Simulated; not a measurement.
**Lattice dynamics of Sb2O3 (Senarmontite, Fd-3m)**

Task: relax Sb2O3 (Senarmontite, Fd-3m), then find its harmonic phonons.

Main program and level: unnamed code; DFT PBEsol, scalar-relativistic, plane waves, PAW; PAW set soft_1.

### Step 1. Set-up

It takes space group Fd-3m (No. 227, cubic). The conventional cell has a = 11.100 Å, b = 11.100 Å, c = 11.100 Å, α = 90.00°, β = 90.00°, γ = 90.00°. Sb has 3 O at 2.01 Å nearest. Nearest to O lie 2 Sb at 2.01 Å. Farther neighbours and most contacts between anions are not listed.

### Step 2. Coarse relaxation

A rough relaxation comes first, because large forces or stress need no tight tolerances yet.

input.yaml reads:

```yaml
crystal:
  lattice:
    - [0.0, 5.55, 5.55]
    - [5.55, 0.0, 5.55]
    - [5.55, 5.55, 0.0]
  atoms:
    - { symbol: Sb, position: [0.885, 0.885, 0.885] }
    - { symbol: Sb, position: [0.905, 0.365, 0.365] }
    - { symbol: Sb, position: [0.885, 0.885, 0.345] }
    - { symbol: Sb, position: [0.365, 0.905, 0.365] }
    - { symbol: Sb, position: [0.345, 0.885, 0.885] }
    - { symbol: Sb, position: [0.365, 0.365, 0.365] }
    - { symbol: Sb, position: [0.885, 0.345, 0.885] }
    - { symbol: Sb, position: [0.365, 0.365, 0.905] }
    - { symbol: O, position: [0.805, 0.195, 0.195] }
    - { symbol: O, position: [0.445, 0.055, 0.445] }
    - { symbol: O, position: [0.195, 0.805, 0.805] }
    - { symbol: O, position: [0.055, 0.445, 0.055] }
    - { symbol: O, position: [0.195, 0.805, 0.195] }
    - { symbol: O, position: [0.445, 0.445, 0.055] }
    - { symbol: O, position: [0.805, 0.195, 0.805] }
    - { symbol: O, position: [0.055, 0.055, 0.445] }
    - { symbol: O, position: [0.445, 0.055, 0.055] }
    - { symbol: O, position: [0.195, 0.195, 0.805] }
    - { symbol: O, position: [0.055, 0.445, 0.445] }
    - { symbol: O, position: [0.805, 0.805, 0.195] }
kpoints:
  mp_grid: { grid: [4, 4, 4] }
hamiltonian:
  xc: pbesol
  pseudopotentials: { kind: paw, paw: { folder: soft_1 }, xc_functional: pbe }
scf:
  occupations: { method: gaussian, width: 0.1 }
output:
  forces: true
  stress: true
  eigenvalues: true
relax:
  adjacent_minimum: "off"
  f_tol: 0.05
  max_steps: 80
  cell: { stress_tol: 0.5 }
```

Run with:

```sh
$ dft run input.yaml --threads 4 --pin off --max-ram 8192MiB --backend cpu --events-out ev --progress --plain --runs-dir out
```

Numbers of over 12 decimals in the logs are rounded to 6 here.

The log of the run:

```text
The last accepted step is kept in <dir> (removed where the run ends without a failure and the disk answers)
Engine: dft, x86_64-unknown-linux-gnu
Pseudopotentials: kind: paw
Pseudopotential: Sb, paw, valence charge 15, recommended cutoff 420 eV (normal), soft_1/Sb.paw
Pseudopotential: O, paw, valence charge 6, recommended cutoff 420 eV (normal), soft_1/O.paw
Functional definition: PBEsol
  exchange = pbesol_x
  correlation = pbesol_c
Crystal: 20 atoms, lattice volume = 341.908 Å³
[...]
- { symbol: O, position: [0.440714, 0.059286, 0.440714] }
    - { symbol: O, position: [0.190714, 0.809286, 0.809286] }
    - { symbol: O, position: [0.059286, 0.440714, 0.059286] }
    - { symbol: O, position: [0.190714, 0.809286, 0.190714] }
    - { symbol: O, position: [0.440714, 0.440714, 0.059286] }
    - { symbol: O, position: [0.809286, 0.190714, 0.809286] }
    - { symbol: O, position: [0.059286, 0.059286, 0.440714] }
    - { symbol: O, position: [0.440714, 0.059286, 0.059286] }
    - { symbol: O, position: [0.190714, 0.190714, 0.809286] }
    - { symbol: O, position: [0.059286, 0.440714, 0.440714] }
    - { symbol: O, position: [0.809286, 0.809286, 0.190714] }
```

The job ended after 81 s (4 threads of Intel Xeon at 2.50GHz (Skylake/Cascade Lake), shared host; peak memory 1.2 GiB; 4.7 min of CPU time).

The steps of the relaxation:

```tsv
step	energy less that of the first step (eV)	largest force component (eV/Å)	pressure (GPa)	volume (Å³)
1	0.0000	0.6016	0.09	341.91
2	0.2499	0.9332	-4.32	345.43
3	-0.2765	0.1026	-0.77	338.11
4	-0.2835	0.0612	-0.46	337.57
5	-0.2872	0.0049	0.07	337.46
6	-0.2799	0.0050	0.02	337.46
```

The log counts 1 steps on a newly chosen plane-wave basis, not all of them marked here; energy and pressure can jump at such steps. Relaxation step 2 was tried and not accepted.

Forces are held to the 48 operations that the run works with; a distortion that breaks them can't arise in this run.

```tsv
conventional cell, symmetrised	before	after	change
a (Å)	11.100	11.052	-0.4 %
b (Å)	11.100	11.052	-0.4 %
c (Å)	11.100	11.052	-0.4 %
volume (Å³/atom)	17.10	16.87	-1.3 %
```

The atoms that moved most (Å, as changes of fractional coordinates times the final cell):

```tsv
atom	dx	dy	dz	length
O15	0.000	0.047	0.000	0.047
O20	0.000	0.000	0.047	0.047
O11	0.047	0.000	0.000	0.047
O9	-0.047	0.000	0.000	0.047
O19	-0.047	0.000	0.000	0.047
O14	0.000	0.000	-0.047	0.047
O13	0.000	-0.047	0.000	0.047
O10	0.000	-0.047	0.000	0.047
```

Final coordinates:

```cif
data_structure
_symmetry_space_group_name_H-M 'P 1'
_symmetry_Int_Tables_number 1
_cell_length_a 7.8147
_cell_length_b 7.8147
_cell_length_c 7.8147
_cell_angle_alpha 60.000
_cell_angle_beta 60.000
_cell_angle_gamma 60.000
_cell_volume 337.46
loop_
_atom_site_label
_atom_site_type_symbol
_atom_site_fract_x
_atom_site_fract_y
_atom_site_fract_z
_atom_site_occupancy
Sb1 Sb 0.88308 0.88308 0.88308 1
Sb2 Sb 0.89924 0.36692 0.36692 1
Sb3 Sb 0.88308 0.88308 0.35076 1
Sb4 Sb 0.36692 0.89924 0.36692 1
Sb5 Sb 0.35076 0.88308 0.88308 1
Sb6 Sb 0.36692 0.36692 0.36692 1
Sb7 Sb 0.88308 0.35076 0.88308 1
Sb8 Sb 0.36692 0.36692 0.89924 1
O9 O 0.80929 0.19071 0.19071 1
O10 O 0.44071 0.05929 0.44071 1
O11 O 0.19071 0.80929 0.80929 1
O12 O 0.05929 0.44071 0.05929 1
O13 O 0.19071 0.80929 0.19071 1
O14 O 0.44071 0.44071 0.05929 1
O15 O 0.80929 0.19071 0.80929 1
O16 O 0.05929 0.05929 0.44071 1
O17 O 0.44071 0.05929 0.05929 1
O18 O 0.19071 0.19071 0.80929 1
O19 O 0.05929 0.44071 0.44071 1
O20 O 0.80929 0.80929 0.19071 1
```

Numbers from this step:

```
pressure           : 0.02420 GPa
gap on the k-mesh  : 2.959 eV
volume per atom    : 16.87 Å³
direct gap on mesh : 3.207 eV
```

In this step the volume went from 17.10 to 16.87 Å³/atom.

### Step 3. Relaxation

The cell and atoms are relaxed, since residual forces and stress would shift the frequencies.

input.yaml reads:

```yaml
crystal:
  lattice:
    - [0.0, 5.5258313967, 5.5258313967]
    - [5.5258313967, 0.0, 5.5258313967]
    - [5.5258313967, 5.5258313967, 0.0]
  atoms:
    - { symbol: Sb, position: [0.8830813919, 0.8830813919, 0.8830813919] }
    - { symbol: Sb, position: [0.8992441757, 0.3669186081, 0.3669186081] }
    - { symbol: Sb, position: [0.8830813919, 0.8830813919, 0.3507558243] }
    - { symbol: Sb, position: [0.3669186081, 0.8992441757, 0.3669186081] }
    - { symbol: Sb, position: [0.3507558243, 0.8830813919, 0.8830813919] }
    - { symbol: Sb, position: [0.3669186081, 0.3669186081, 0.3669186081] }
    - { symbol: Sb, position: [0.8830813919, 0.3507558243, 0.8830813919] }
    - { symbol: Sb, position: [0.3669186081, 0.3669186081, 0.8992441757] }
    - { symbol: O, position: [0.8092859886, 0.1907140114, 0.1907140114] }
    - { symbol: O, position: [0.4407140114, 0.0592859886, 0.4407140114] }
    - { symbol: O, position: [0.1907140114, 0.8092859886, 0.8092859886] }
    - { symbol: O, position: [0.0592859886, 0.4407140114, 0.0592859886] }
    - { symbol: O, position: [0.1907140114, 0.8092859886, 0.1907140114] }
    - { symbol: O, position: [0.4407140114, 0.4407140114, 0.0592859886] }
    - { symbol: O, position: [0.8092859886, 0.1907140114, 0.8092859886] }
    - { symbol: O, position: [0.0592859886, 0.0592859886, 0.4407140114] }
    - { symbol: O, position: [0.4407140114, 0.0592859886, 0.0592859886] }
    - { symbol: O, position: [0.1907140114, 0.1907140114, 0.8092859886] }
    - { symbol: O, position: [0.0592859886, 0.4407140114, 0.4407140114] }
    - { symbol: O, position: [0.8092859886, 0.8092859886, 0.1907140114] }
kpoints:
  mp_grid: { grid: [4, 4, 4] }
hamiltonian:
  xc: pbesol
  pseudopotentials: { kind: paw, paw: { folder: soft_1 }, xc_functional: pbe }
scf:
  occupations: { method: gaussian, width: 0.02 }
output:
  forces: true
  stress: true
  eigenvalues: true
relax:
  adjacent_minimum: "off"
  f_tol: 0.005
  max_steps: 80
  cell: { stress_tol: 0.05 }
```

The log of the run:

```text
[...]
Crystal: 20 atoms, lattice volume = 337.460 Å³
Basis set: ecut = 420 eV, 6615 PW (Γ), exchange–correlation on 108×108×108 points (8 copies of the dense FFT grid, shifted against one another)
Bands: 116, of which v1, the nominal top of the filled ones, is band 96 counted from 1 (95 counted from 0)
Symmetry: 48 space group operations
[...]
k-points: 8 of 64
[...]
SCF iter   1: F=—  HF=-57993.080447 eV  |F-HF|=—  |Δ(HF+E_count)|=         —  Δρ=5.18e-2  dr2=8.39e0  ethr=3.10e-3  ⟨swp⟩=6.1  Hψ=3686  notcnv=0
[...]
- { symbol: O, position: [0.190714, 0.809286, 0.809286] }
    - { symbol: O, position: [0.059286, 0.4407140114, 0.059286] }
    - { symbol: O, position: [0.1907140114, 0.8092859886, 0.1907140114] }
    - { symbol: O, position: [0.440714, 0.440714, 0.059286] }
    - { symbol: O, position: [0.809286, 0.190714, 0.809286] }
    - { symbol: O, position: [0.059286, 0.059286, 0.4407140114] }
    - { symbol: O, position: [0.4407140114, 0.059286, 0.059286] }
    - { symbol: O, position: [0.1907140114, 0.1907140114, 0.8092859886] }
    - { symbol: O, position: [0.059286, 0.440714, 0.440714] }
    - { symbol: O, position: [0.809286, 0.809286, 0.190714] }
```

Run time: 29 s. Hardware: 4 threads; peak memory 1.2 GiB; 97 s of CPU time.

Little changed from the start: no atom moved by 0.005 Å and no cell edge by 0.1 %.

Numbers from this step:

```yaml
pressure: 0.02422 GPa
```

In this step the volume went from 16.87 to 16.87 Å³/atom.

### Step 4. Tight relaxation

Phonons need a cell at rest on their own settings, so the relaxation is repeated with tight tolerances on forces and stress, using the mesh and the filling of the phonon run that follows.

input.yaml: that of step 3 with these lines changed.

```diff
@@ -32,3 +32,3 @@
 scf:
-  occupations: { method: gaussian, width: 0.02 }
+  occupations: { method: fixed }
 output:
@@ -37,6 +37,10 @@
   eigenvalues: true
+  write_density: true
+  write_potential: true
+  elf: true
+  volumetric_format: npy
 relax:
   adjacent_minimum: "off"
-  f_tol: 0.005
-  max_steps: 80
-  cell: { stress_tol: 0.05 }
+  f_tol: 0.001
+  max_steps: 60
+  cell: { stress_tol: 0.01 }
```

The log of the run:

```text
[...]
Crystal: 20 atoms, lattice volume = 337.460 Å³
Basis set: ecut = 420 eV, 6615 PW (Γ), exchange–correlation on 108×108×108 points (8 copies of the dense FFT grid, shifted against one another)
Bands: 116, of which v1, the nominal top of the filled ones, is band 96 counted from 1 (95 counted from 0)
Symmetry: 48 space group operations
[...]
k-points: 8 of 64
[...]
- { symbol: O, position: [0.440566, 0.059434, 0.440566] }
    - { symbol: O, position: [0.190566, 0.809434, 0.809434] }
    - { symbol: O, position: [0.059434, 0.440566, 0.059434] }
    - { symbol: O, position: [0.190566, 0.809434, 0.190566] }
    - { symbol: O, position: [0.440566, 0.440566, 0.059434] }
    - { symbol: O, position: [0.809434, 0.190566, 0.809434] }
    - { symbol: O, position: [0.059434, 0.059434, 0.440566] }
    - { symbol: O, position: [0.440566, 0.059434, 0.059434] }
    - { symbol: O, position: [0.190566, 0.190566, 0.809434] }
    - { symbol: O, position: [0.059434, 0.440566, 0.440566] }
    - { symbol: O, position: [0.809434, 0.809434, 0.190566] }
```

Run time: 81 s. Hardware: 4 threads; peak memory 1.2 GiB.

Little changed from the start: no atom moved by 0.005 Å and no cell edge by 0.1 %.

Numbers from this step:

```yaml
pressure: 0.006698 GPa
gap_on_the_k_mesh: 2.968 eV
volume_per_atom: 16.91 Å³
direct_gap_on_mesh: 3.214 eV
```

ELF in the ac plane at fractional y = 0.350, with atoms of Sb within 0.2 Å of it. It is the smooth field of the valence electrons, not physical close to the nuclei.

Values, 12 rows by 16 columns, each cell a mean:
```
0.15 0.17 0.28 0.25 0.22 0.08 0.12 0.25 0.32 0.24 0.09 0.20 0.31 0.13 0.18 0.29
0.26 0.17 0.11 0.12 0.34 0.24 0.09 0.23 0.36 0.13 0.09 0.19 0.27 0.15 0.07 0.16
0.28 0.28 0.39 0.24 0.20 0.51 0.53 0.53 0.60 0.30 0.15 0.37 0.34 0.26 0.26 0.28
0.16 0.15 0.30 0.33 0.12 0.14 0.51 0.73 0.73 0.35 0.08 0.21 0.35 0.24 0.14 0.18
0.35 0.24 0.09 0.10 0.14 0.17 0.14 0.14 0.18 0.09 0.09 0.18 0.18 0.12 0.07 0.17
0.76 0.79 0.50 0.21 0.37 0.54 0.66 0.54 0.15 0.05 0.38 0.72 0.59 0.42 0.23 0.35
0.56 0.78 0.76 0.41 0.25 0.19 0.34 0.65 0.67 0.16 0.30 0.76 0.58 0.27 0.18 0.24
0.25 0.44 0.57 0.41 0.22 0.10 0.06 0.29 0.63 0.36 0.08 0.38 0.59 0.30 0.07 0.09
0.23 0.19 0.14 0.13 0.15 0.21 0.18 0.25 0.41 0.26 0.09 0.11 0.22 0.37 0.27 0.19
0.50 0.51 0.27 0.07 0.09 0.34 0.52 0.47 0.28 0.11 0.15 0.37 0.32 0.13 0.14 0.29
0.76 0.80 0.68 0.34 0.14 0.33 0.70 0.80 0.73 0.33 0.08 0.25 0.36 0.24 0.08 0.29
0.45 0.76 0.75 0.45 0.23 0.22 0.38 0.66 0.79 0.61 0.12 0.17 0.27 0.26 0.21 0.13
```
Columns run along a (7.8 Å), rows up along c (7.8 Å). Atoms in or near the plane, at fractional coordinates: Sb at (0.90, 0.37), Sb at (0.37, 0.37), Sb at (0.88, 0.88), Sb at (0.37, 0.90).

Electrostatic potential energy in the ac plane at fractional y = 0.350, with atoms of Sb within 0.2 Å of it. With pseudopotentials it is smooth inside the atoms' cores, unlike the true potential.

Values in eV, 12 rows by 16 columns, each cell a mean:
```
  6  11  10   1 -26 -33 -32 -18   5  11  11   3 -23 -32 -30 -15
 -9   8  12   9  -9 -28 -32 -30  -7   9  12   8 -11 -30 -33 -31
-10   6  11  12   9   0 -13 -16  -2   8  12  12   7  -6 -22 -26
  6   9  11  12  12  12  10   8   9  11  12  12  12  11   7   4
 12  12  12  11  10  11  12  12  12  12  12  11  11  10  11  12
  6   1   8   5  -3  -3   6  10  12  12  11   9   1  -5   0   8
  0  -9  -2  -1 -26 -31 -25  -5   9  12  12   8 -12 -29 -30 -19
-18   4   8   5 -18 -32 -33 -28  -1  10  12  10  -3 -27 -33 -32
-20   1  10  10   4 -14 -27 -27  -7   8  12  12   9  -2 -22 -29
  1   6  10  11  11   9   3   0   5   9  12  12  12  11   7   2
  4 -10   3   8   7   7   4 -10   3  12  12  10   9  10  11  11
 11   4   2   1 -15 -18  -7  -1   3  12  11   5  -6  -9   0   9
```
Columns run along a (7.8 Å; values clipped at the 3rd and 97th percentile), rows up along c (7.8 Å). Atoms in or near the plane, at fractional coordinates: Sb at (0.90, 0.37), Sb at (0.37, 0.37), Sb at (0.88, 0.88), Sb at (0.37, 0.90).

Valence density in the ac plane at fractional y = 0.350, with atoms of Sb within 0.2 Å of it. It is the smooth field of the valence electrons, not physical close to the nuclei.

Ten steps, logarithmic in the rise over the least value, from '0' (0 e/Å³) to '9' (13 e/Å³), each cell a mean:
```
1112247886322111367752
2111136998521111369985
3110125899631011258997
4211112577631111236897
3222111244432111223566
2222110122221001122233
1111110001111000111111
1111100000000000011111
2211111000000000011011
3332112110000001121112
4553223332100001233322
4554336764210001246653
3444347997420001247986
4333336999631000247998
5222224799731000125898
5211012467632100012567
3210001234321101111234
3321000233321111111112
4443101234432111221012
3554211234553111221111
2454322234553211222111
1234335543443211234321
```
Columns run along a (7.8 Å), rows up along c (7.8 Å). Atoms in or near the plane, at fractional coordinates: Sb at (0.90, 0.37), Sb at (0.37, 0.37), Sb at (0.88, 0.88), Sb at (0.37, 0.90).

The largest force component left is 0.13 meV/Å and the pressure is 0.007 GPa, within the tolerances set. The cell now holds 16.91 Å³/atom.

(Part 1 of 2 ends here.)

[Logs are printed without paths, hosts, clocks, repeated set-up lines and the standing remarks that a program may print on its own settings, such as how far it seeks lower states.]

[Hosts, paths, dates, database ids (printed as entryN), source tags and the programs' standing remarks are cut or masked in the printed files.]
